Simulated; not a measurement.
**Magnetic state of La2Fe2S2O3 from several starts**

Does La2Fe2S2O3 prefer parallel or opposed moments?

Calculated with an electronic-structure code; PBE with U = 4.5 eV on Fe d; plane-wave spin-polarised DFT, collinear, default PAW files, self-consistent single point.

**Measured values to reproduce.**

“Magnetic and Structural Properties of the Iron Oxychalcogenides La2O2Fe2OM2 (M= S, Se)” (2018, arxiv:1801.00342) reports for La2Fe2O3S2, tetragonal layered oxychalcogenide, by neutron powder diffraction, magnetic Rietveld (solid-state synthesised powder, 4 K): moment (ordered Fe2+ moment) 2.32 ± 0.04 μB [moment depends on the assumed non-collinear AFM3 magnetic model].

Report form: the programs' logs are mostly left out.

In doubt: warnings of the run leave room for a lower electronic state (step 2), so energies may not be the lowest and differences between runs may mislead.

### Step 1. The structure

It takes space group I4/mmm (No. 139, tetragonal). Conventional cell: a = 4.048 Å, b = 4.048 Å, c = 18.184 Å, α = 90.00°, β = 90.00°, γ = 90.00°. Nearest to La lie 5 O at 2.37 to 3.31 Å and 4 S at 3.27 Å. Nearest to Fe lie 2 O at 2.02 Å and 4 S at 2.66 Å. Nearest to S lie 4 Fe at 2.66 Å and 4 La at 3.27 Å. O has 4 La at 2.37 Å nearest. Nearest to O lie 4 Fe at 2.02 Å. Farther neighbours and most contacts between anions are not listed.

### Step 2. Run 1 (ferro ++)

The density is converged from the given moments; the state reached depends on that start.

All moments start parallel, the simplest order.

Input file input.yaml:

```yaml
crystal:
  lattice:
    - [-2.023877, 2.023877, 9.092222]
    - [2.023877, -2.023877, 9.092222]
    - [2.023877, 2.023877, -9.092222]
  atoms:
    - { symbol: La, position: [0.181801, 0.181801, 0.0] }
    - { symbol: La, position: [0.818199, 0.818199, 0.0] }
    - { symbol: Fe, position: [0.5, 0.0, 0.5], spin: 4.0 }
    - { symbol: Fe, position: [0.0, 0.5, 0.5], spin: 4.0 }
    - { symbol: S, position: [0.404915, 0.404915, 0.0] }
    - { symbol: S, position: [0.595085, 0.595085, 0.0] }
    - { symbol: O, position: [0.75, 0.25, 0.5] }
    - { symbol: O, position: [0.25, 0.75, 0.5] }
    - { symbol: O, position: [0.0, 0.0, 0.0] }
magnetization:
  spin_polarized: true
kpoints:
  mp_grid: { grid: [8, 8, 8] }
hamiltonian:
  xc: pbe
  hubbard: { sites: [{ species: Fe, l: d, u_eff: 4.5 }] }
scf:
  occupations: { method: fermi_dirac, width: 0.05 }
checkpoint:
  write: ground.run
  compress: false
  write_wavefunctions: false
  write_every: 100000
```

Started as:

```
dft run input.yaml --threads 4 --pin off --max-ram 15360MiB --backend cpu --events-out ev --progress --plain --runs-dir out
```

Elapsed: 1.8 min, on 4 threads of Arm Neoverse V2, shared host; peak memory 3.3 GiB.

Site moment by atom:

```csv
atom,site moment (μB)
La1,0.01
La2,0.01
Fe3,3.32
Fe4,3.32
S5,0.11
S6,0.11
O7,0.01
O8,0.01
O9,0.19
```

The run ends ferromagnetic, with moments up to 3.32 μB.

### Step 3. Start 2: antiferro +−

Now an order with opposed moments, at the same cutoff and smearing.

To compare like with like, the orbital state of the lowest run so far is carried over.

input.yaml: that of step 2 with these lines changed.

```diff
@@ -9,3 +9,3 @@
     - { symbol: Fe, position: [0.5, 0.0, 0.5], spin: 4.0 }
-    - { symbol: Fe, position: [0.0, 0.5, 0.5], spin: 4.0 }
+    - { symbol: Fe, position: [0.0, 0.5, 0.5], spin: -4.0 }
     - { symbol: S, position: [0.404915, 0.404915, 0.0] }
@@ -21,5 +21,38 @@
   xc: pbe
-  hubbard: { sites: [{ species: Fe, l: d, u_eff: 4.5 }] }
+  hubbard:
+    occupation_matrices:
+      a2_more:
+        matrix:
+          - [0.9904, 0.0, 0.0, -0.0025, 0.0]
+          - [0.0, 0.995, 0.0, 0.0, 0.0]
+          - [0.0, 0.0, 0.998, 0.0, 0.0]
+          - [-0.0025, 0.0, 0.0, 0.9884, 0.0]
+          - [0.0, 0.0, 0.0, 0.0, 0.998]
+      a2_less:
+        matrix:
+          - [0.7799, 0.0, 0.0, -0.3437, 0.0]
+          - [0.0, 0.0959, 0.0, 0.0, 0.0]
+          - [0.0, 0.0, 0.0467, 0.0, 0.0]
+          - [-0.3437, 0.0, 0.0, 0.3494, 0.0]
+          - [0.0, 0.0, 0.0, 0.0, 0.0519]
+      a3_more:
+        matrix:
+          - [0.9904, 0.0, 0.0, 0.0025, 0.0]
+          - [0.0, 0.998, 0.0, 0.0, 0.0]
+          - [0.0, 0.0, 0.995, 0.0, 0.0]
+          - [0.0025, 0.0, 0.0, 0.9884, 0.0]
+          - [0.0, 0.0, 0.0, 0.0, 0.998]
+      a3_less:
+        matrix:
+          - [0.7799, 0.0, 0.0, 0.3437, 0.0]
+          - [0.0, 0.0467, 0.0, 0.0, 0.0]
+          - [0.0, 0.0, 0.0959, 0.0, 0.0]
+          - [0.3437, 0.0, 0.0, 0.3494, 0.0]
+          - [0.0, 0.0, 0.0, 0.0, 0.0519]
+    sites:
+      - { site: 2, l: d, u_eff: 4.5, starting_ns: [{ spin: up, occupation_matrix: a2_more }, { spin: down, occupation_matrix: a2_less }] }
+      - { site: 3, l: d, u_eff: 4.5, starting_ns: [{ spin: up, occupation_matrix: a3_less }, { spin: down, occupation_matrix: a3_more }] }
 scf:
   occupations: { method: fermi_dirac, width: 0.05 }
+  lower_state_search: "off"
 checkpoint:
```

The job ended after 43 s (4 threads; peak memory 1.7 GiB; 2.9 min of CPU time).

Site moment by atom:

```csv
atom,site moment (μB)
La1,0.00
La2,0.00
Fe3,3.30
Fe4,-3.30
S5,0.00
S6,0.00
O7,0.00
O8,0.00
O9,0.00
```

The run ends antiferromagnetic, with moments up to 3.30 μB, 13.8 meV an atom below the first run in free energy.

### Step 4. Run 3 (antiferro q=(0,1/2,0) +−+−)

Wavevectors q are in fractions of the reciprocal vectors of the first cell as typed.

The shells start from the occupation matrices of the lowest run so far, in the hope that the orders share one orbital state.

The cell is doubled to 18 atoms to hold this order.

Input file input.yaml:

```yaml
crystal:
  lattice:
    - [-2.023877, 2.023877, 9.092222]
    - [4.047754, -4.047754, 18.184444]
    - [2.023877, 2.023877, -9.092222]
  atoms:
    - { symbol: La, position: [0.181801, 0.0909005, 0.0] }
    - { symbol: La, position: [0.181801, 0.5909005, 0.0] }
    - { symbol: La, position: [0.818199, 0.4090995, 0.0] }
    - { symbol: La, position: [0.818199, 0.9090995, 0.0] }
    - { symbol: Fe, position: [0.5, 0.0, 0.5], spin: 4.0 }
    - { symbol: Fe, position: [0.5, 0.5, 0.5], spin: -4.0 }
    - { symbol: Fe, position: [0.0, 0.25, 0.5], spin: 4.0 }
    - { symbol: Fe, position: [0.0, 0.75, 0.5], spin: -4.0 }
    - { symbol: S, position: [0.404915, 0.2024575, 0.0] }
    - { symbol: S, position: [0.404915, 0.7024575, 0.0] }
    - { symbol: S, position: [0.595085, 0.2975425, 0.0] }
    - { symbol: S, position: [0.595085, 0.7975425, 0.0] }
    - { symbol: O, position: [0.75, 0.125, 0.5] }
    - { symbol: O, position: [0.75, 0.625, 0.5] }
    - { symbol: O, position: [0.25, 0.375, 0.5] }
    - { symbol: O, position: [0.25, 0.875, 0.5] }
    - { symbol: O, position: [0.0, 0.0, 0.0] }
    - { symbol: O, position: [0.0, 0.5, 0.0] }
magnetization:
  spin_polarized: true
kpoints:
  mp_grid: { grid: [8, 4, 8] }
hamiltonian:
  xc: pbe
  hubbard:
    occupation_matrices:
      a2_more:
        matrix:
          - [0.9901, 0.0, 0.0, -0.0019, 0.0]
          - [0.0, 0.9948, 0.0, 0.0, 0.0]
          - [0.0, 0.0, 0.998, 0.0, 0.0]
          - [-0.0019, 0.0, 0.0, 0.9846, 0.0]
          - [0.0, 0.0, 0.0, 0.0, 0.9929]
      a2_less:
        matrix:
          - [0.8019, 0.0, 0.0, -0.334, 0.0]
          - [0.0, 0.1021, 0.0, 0.0, 0.0]
          - [0.0, 0.0, 0.0461, 0.0, 0.0]
          - [-0.334, 0.0, 0.0, 0.3357, 0.0]
          - [0.0, 0.0, 0.0, 0.0, 0.0556]
      a3_more:
        matrix:
          - [0.9901, 0.0, 0.0, 0.0019, 0.0]
          - [0.0, 0.998, 0.0, 0.0, 0.0]
          - [0.0, 0.0, 0.9948, 0.0, 0.0]
          - [0.0019, 0.0, 0.0, 0.9846, 0.0]
          - [0.0, 0.0, 0.0, 0.0, 0.9929]
      a3_less:
        matrix:
          - [0.8019, 0.0, 0.0, 0.334, 0.0]
          - [0.0, 0.0461, 0.0, 0.0, 0.0]
          - [0.0, 0.0, 0.1021, 0.0, 0.0]
          - [0.334, 0.0, 0.0, 0.3357, 0.0]
          - [0.0, 0.0, 0.0, 0.0, 0.0556]
    sites:
      - { site: 4, l: d, u_eff: 4.5, starting_ns: [{ spin: up, occupation_matrix: a2_more }, { spin: down, occupation_matrix: a2_less }] }
      - { site: 5, l: d, u_eff: 4.5, starting_ns: [{ spin: up, occupation_matrix: a2_less }, { spin: down, occupation_matrix: a2_more }] }
      - { site: 6, l: d, u_eff: 4.5, starting_ns: [{ spin: up, occupation_matrix: a3_more }, { spin: down, occupation_matrix: a3_less }] }
      - { site: 7, l: d, u_eff: 4.5, starting_ns: [{ spin: up, occupation_matrix: a3_less }, { spin: down, occupation_matrix: a3_more }] }
scf:
  occupations: { method: fermi_dirac, width: 0.05 }
  lower_state_search: "off"
checkpoint:
  write: ground.run
  compress: false
  write_wavefunctions: false
  write_every: 100000
```

Elapsed: 86 s, on 4 threads; peak memory 3.9 GiB; 5.7 min of CPU time.

Site moment by atom:

```csv
atom,site moment (μB)
La1,0.00
La2,0.00
La3,0.00
La4,0.00
Fe5,3.31
Fe6,-3.31
Fe7,3.29
Fe8,-3.29
S9,0.05
S10,-0.05
S11,0.05
S12,-0.05
O13,0.00
O14,0.00
O15,0.00
O16,0.00
O17,0.09
O18,-0.09
```

The run ends antiferromagnetic, with moments up to 3.31 μB, 9.76 meV an atom below the first run in free energy.

### Step 5. Order 4, typed as antiferro q=(0,0,1/2) +−+−

A self-consistent run from these starting moments shows which magnetic state they lead to.

The shells start from the occupation matrices of the lowest run so far, in the hope that the orders share one orbital state.

The cell is doubled to 18 atoms to hold this order.

This run holds the same structure in another cell (b 19.064 → 9.532 Å, c 9.532 → 19.064 Å).

input.yaml, the sections that differ from step 4:

```yaml
crystal:
  lattice:
    - [-2.023877, 2.023877, 9.092222]
    - [2.023877, -2.023877, 9.092222]
    - [4.047754, 4.047754, -18.184444]
  atoms:
    - { symbol: La, position: [0.181801, 0.181801, 0.0] }
    - { symbol: La, position: [0.181801, 0.181801, 0.5] }
    - { symbol: La, position: [0.818199, 0.818199, 0.0] }
    - { symbol: La, position: [0.818199, 0.818199, 0.5] }
    - { symbol: Fe, position: [0.5, 0.0, 0.25], spin: 4.0 }
    - { symbol: Fe, position: [0.5, 0.0, 0.75], spin: -4.0 }
    - { symbol: Fe, position: [0.0, 0.5, 0.25], spin: 4.0 }
    - { symbol: Fe, position: [0.0, 0.5, 0.75], spin: -4.0 }
    - { symbol: S, position: [0.404915, 0.404915, 0.0] }
    - { symbol: S, position: [0.404915, 0.404915, 0.5] }
    - { symbol: S, position: [0.595085, 0.595085, 0.0] }
    - { symbol: S, position: [0.595085, 0.595085, 0.5] }
    - { symbol: O, position: [0.75, 0.25, 0.25] }
    - { symbol: O, position: [0.75, 0.25, 0.75] }
    - { symbol: O, position: [0.25, 0.75, 0.25] }
    - { symbol: O, position: [0.25, 0.75, 0.75] }
    - { symbol: O, position: [0.0, 0.0, 0.0] }
    - { symbol: O, position: [0.0, 0.0, 0.5] }
kpoints:
  mp_grid: { grid: [8, 8, 4] }
# magnetization, hamiltonian, scf, checkpoint: as in step 4
```

The job ended after 65 s (4 threads; peak memory 3.3 GiB).

The run ends antiferromagnetic, with moments up to 3.29 μB, 12.7 meV an atom below the first run in free energy.

### Step 6. Start 5: ferro ++

An open shell under U can end in several orbital states, so this order is run again from the occupation matrices of the lowest run so far.

Input file input.yaml:

```yaml
crystal:
  lattice:
    - [-2.023877, 2.023877, 9.092222]
    - [2.023877, -2.023877, 9.092222]
    - [2.023877, 2.023877, -9.092222]
  atoms:
    - { symbol: La, position: [0.181801, 0.181801, 0.0] }
    - { symbol: La, position: [0.818199, 0.818199, 0.0] }
    - { symbol: Fe, position: [0.5, 0.0, 0.5], spin: 4.0 }
    - { symbol: Fe, position: [0.0, 0.5, 0.5], spin: 4.0 }
    - { symbol: S, position: [0.404915, 0.404915, 0.0] }
    - { symbol: S, position: [0.595085, 0.595085, 0.0] }
    - { symbol: O, position: [0.75, 0.25, 0.5] }
    - { symbol: O, position: [0.25, 0.75, 0.5] }
    - { symbol: O, position: [0.0, 0.0, 0.0] }
magnetization:
  spin_polarized: true
kpoints:
  mp_grid: { grid: [8, 8, 8] }
hamiltonian:
  xc: pbe
  hubbard:
    occupation_matrices:
      a2_more:
        matrix:
          - [0.9901, 0.0, 0.0, -0.0019, 0.0]
          - [0.0, 0.9948, 0.0, 0.0, 0.0]
          - [0.0, 0.0, 0.998, 0.0, 0.0]
          - [-0.0019, 0.0, 0.0, 0.9846, 0.0]
          - [0.0, 0.0, 0.0, 0.0, 0.9929]
      a2_less:
        matrix:
          - [0.8019, 0.0, 0.0, -0.334, 0.0]
          - [0.0, 0.1021, 0.0, 0.0, 0.0]
          - [0.0, 0.0, 0.0461, 0.0, 0.0]
          - [-0.334, 0.0, 0.0, 0.3357, 0.0]
          - [0.0, 0.0, 0.0, 0.0, 0.0556]
      a3_more:
        matrix:
          - [0.9901, 0.0, 0.0, 0.0019, 0.0]
          - [0.0, 0.998, 0.0, 0.0, 0.0]
          - [0.0, 0.0, 0.9948, 0.0, 0.0]
          - [0.0019, 0.0, 0.0, 0.9846, 0.0]
          - [0.0, 0.0, 0.0, 0.0, 0.9929]
      a3_less:
        matrix:
          - [0.8019, 0.0, 0.0, 0.334, 0.0]
          - [0.0, 0.0461, 0.0, 0.0, 0.0]
          - [0.0, 0.0, 0.1021, 0.0, 0.0]
          - [0.334, 0.0, 0.0, 0.3357, 0.0]
          - [0.0, 0.0, 0.0, 0.0, 0.0556]
    sites:
      - { site: 2, l: d, u_eff: 4.5, starting_ns: [{ spin: up, occupation_matrix: a2_more }, { spin: down, occupation_matrix: a2_less }] }
      - { site: 3, l: d, u_eff: 4.5, starting_ns: [{ spin: up, occupation_matrix: a3_more }, { spin: down, occupation_matrix: a3_less }] }
scf:
  occupations: { method: fermi_dirac, width: 0.05 }
  lower_state_search: "off"
checkpoint:
  write: ground.run
  compress: false
  write_wavefunctions: false
  write_every: 100000
```

It took 18 s on 4 threads; peak memory 1.2 GiB.

The run ends ferromagnetic, with moments up to 3.32 μB.

It ends on the same state as the earlier run of this order.

### Step 7. Ranking

Lowest of the starts tried; no proof of the ground state. Ranking, by row:

```csv
typed order,final state,order kept,energy over the lowest (meV an atom),energy (meV a magnetic atom),largest moment (μB),net moment (μB a cell),atoms
antiferro +-,antiferromagnetic,yes,0,0,3.295,0,9
"antiferro q=(0,0,1/2) +-+-",antiferromagnetic,yes,1.096,4.934,3.286,0,18
"antiferro q=(0,1/2,0) +-+-",antiferromagnetic,yes,4.047,18.21,3.308,0,18
ferro ++,ferromagnetic,yes,13.8,62.11,3.323,8,9
```

### Step 8. Check by the couplings

Couplings from a run on the lowest state (constrained moments), the nearest shells, then any above a tenth of the largest J:

```csv
pair,distance (Å),mean J (meV),range within the shell (meV)
Fe–Fe,2.86,-8.05,0
Fe–Fe,4.05,-2.94,8.6
Fe–Fe,5.72,0.00102,0
Fe–Fe,6.40,0.0188,0
Fe–Fe,8.10,-0.0258,0.033
Fe–Fe,8.59,-0.00586,0
Fe–Fe,9.05,-6.4e-4,0
Fe–Fe,9.09,-2.6e-4,0
```

With E = −Σ J e·e over ordered pairs, summed pair by pair out to 11.45 Å, the orders cost (meV a magnetic atom):

```csv
typed order,self-consistent,from the couplings
antiferro +-,0.0,0.0
"antiferro q=(0,0,1/2) +-+-",4.9,8.6
"antiferro q=(0,1/2,0) +-+-",18.2,20.3
ferro ++,62.1,64.2
```

### Step 9. Results

* lowest state found: antiferromagnetic (typed antiferro +−)
* largest site moment in that state: 3.30 μB
* net moment a cell in that state: 0 μB
* next state: antiferromagnetic, 4.93 meV a magnetic atom higher

In words: Of the runs that finished, the antiferromagnetic state from the start «antiferro +−» lies lowest, with moments up to 3.30 μB, 4.9 meV a magnetic atom below the next, another antiferromagnetic state. The moments on Fe change by no more than 2 % between the orders, so they keep their size. The couplings rank the orders as the self-consistent runs do; the largest miss is 3.66 meV, on an order at 4.93 meV.

To bear in mind: Only 4 distinct collinear end states were compared; further patterns, canted and longer-period orders are not in the ranking. Computed site moments are spin alone, inside a sphere; measured ones hold the orbital part as well. The cell is a computed entry of a database, at its computed volume; whether it is the phase that this substance takes at low temperature was not checked, so the results belong to this structure alone. The program's own search for lower states was off in the run that this rests on.

Comparison with the measured values:

```
        quantity  measured  PBE with U = 4.5 eV on Fe d
moment (Fe) (μB)      2.32               3.30 (+42.0 %)
```

Measured values from arxiv:1801.00342 (2018).

How well it matches: The moment is off by +42.0 %. No cell relaxation is part of this session.

[Logs and program files are shortened in this print: banners, set-up blocks, solver, clock and traceback lines can be left out without a mark of their own.]

[Logs are printed without paths, hosts, clocks, repeated set-up lines and the standing remarks that a program may print on its own settings, such as how far it seeks lower states.]

[Hosts, paths, dates, database ids (printed as entryN), source tags and the programs' standing remarks are cut or masked in the printed files.]

[Where a cell is said to come from a database of computed structures, the database is the Materials Project.]
